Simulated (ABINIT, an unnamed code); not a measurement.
An input for ABINIT 10.8.3 (Sr2ZrGeO6 (Fm-3m)):

```
acell 3*1.0 Angstrom
rprim 
  0.000000000000 4.012841540000 4.012841540000
  4.012841540000 -0.000000000000 4.012841540000
  4.012841540000 4.012841540000 -0.000000000000
ntypat 4
znucl 38 40 32 8
natom 10
typat 1 1 2 3 4 4 4 4 4 4
xred 
  0.250000000000 0.250000000000 0.250000000000
  0.750000000000 0.750000000000 0.750000000000
  0.500000000000 0.500000000000 0.500000000000
  -0.000000000000 -0.000000000000 -0.000000000000
  0.760836660000 0.239163340000 0.239163340000
  0.239163340000 0.760836660000 0.760836660000
  0.239163340000 0.760836660000 0.239163340000
  0.760836660000 0.239163340000 0.760836660000
  0.239163340000 0.239163340000 0.760836660000
  0.760836660000 0.760836660000 0.239163340000
pp_dirpath "pseudos"
pseudos "Sr.upf, Zr.upf, Ge.upf, O.upf"
ecut 56
ngkpt 2 2 2
nshiftk 1
shiftk 0 0 0
kptopt 1
chksymbreak 0
iscf -2
irdden 1
istwfk *1
nband 278
nbdbuf 24
tolwfr 1e-09
nstep 60
prtvol 0
indata_prefix "in"
outdata_prefix "out"
tmpdata_prefix "tmp"
```

```sh
OMP_NUM_THREADS=1 mpirun -n 4 abinit run.abi > log
```

How long will it take on 4 MPI ranks of Arm Neoverse V1, shared host, and how much memory?

It took 5.6 min; on shared hardware allow 2.8 min to 11 min. Peak host memory was 0.78 GiB.

[Paths, hosts, dates, memory and timing lines, banners, echoed tables and standing remarks are left out of the program output.]

[Logs are printed without paths, hosts, clocks, repeated set-up lines and the standing remarks that a program may print on its own settings, such as how far it seeks lower states.]

[Runs of the session that timed out or met a known fault of the program may be left out.]

[Hosts, paths, dates, database ids (printed as entryN), source tags and the programs' standing remarks are cut or masked in the printed files.]

[G0W0 gaps are taken among the corrected bands and points alone; a level outside them can change the order at an edge.]

[Where the unnamed code stands beside ABINIT at settings called matched, ABINIT's density can come from a denser mesh and the files from another edition; pairs whose starting gaps differed by over 0.03 eV were left out, so agreement reads better than it is.]
